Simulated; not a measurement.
# H-MoS2: band edges from 1 to 2 sheets (PBE)

How do the band edges of H-MoS2 move as sheets are stacked?

All values are computed: unnamed code, PBE, plane waves, scalar-relativistic unless marked; slabs or sheets with vacuum, the vacuum level from the planar mean of the electrostatic potential.

| sheets | ionisation potential (eV) | affinity (eV) | gap (eV) | gap on the path |
| --- | --- | --- | --- | --- |
| 1 | 5.95 | 4.23 | 1.72 | direct at K |
| 2 | 5.44 | 4.21 | 1.23 | indirect, from Γ to a point between K and Γ |
| crystal, unrelaxed | - | - | 0.88 | - |

From 1 to 2 sheets the gap goes from 1.72 to 1.23 eV: the valence top moves up by 0.51 eV and the conduction bottom up by 0.02 eV. Most of the change is in the valence band. Levels whose orbitals reach out of the sheet split into bonding and antibonding partners across the gap between sheets, and the partner nearer the gap forms the new edge. The in-plane lattices differ by 0.5 %, which moves the edges too.

Kohn–Sham gaps are too small, and the added screening by further sheets, which shifts true quasiparticle edges, is missing.

Wall times in the study that this comes from, which may hold more runs than are used here (MoS2, cutoff 420 eV), on shared hosts:

| run | level | atoms | k-mesh | dense mesh | hardware | wall time |
| --- | --- | --- | --- | --- | --- | --- |
| SCF, fields at the nuclei and DOS | PBE | 6 | 12×12×4 | 18×18×4 | 2 threads of Arm Neoverse V2 | 13 s |
| relaxation of atoms | PBE+D3(BJ) | 3 | 12×12×1 | – | 2 threads of Arm Neoverse V2 | 4.3 s |
| SCF, states at listed k-points, fields at the nuclei and DOS | PBE | 3 | 12×12×1 | – | 2 threads of Arm Neoverse V2 | 10 s |
| cell relaxation | PBE+D3(BJ) | 6 | 12×12×1 | – | 2 threads of Intel Xeon Platinum 8175M at 2.50GHz (Skylake/Cascade Lake) | 37 s |
| SCF, states at listed k-points, fields at the nuclei and DOS | PBE | 6 | 12×12×1 | – | 2 threads of Intel Xeon Platinum 8175M at 2.50GHz (Skylake/Cascade Lake) | 15 s |
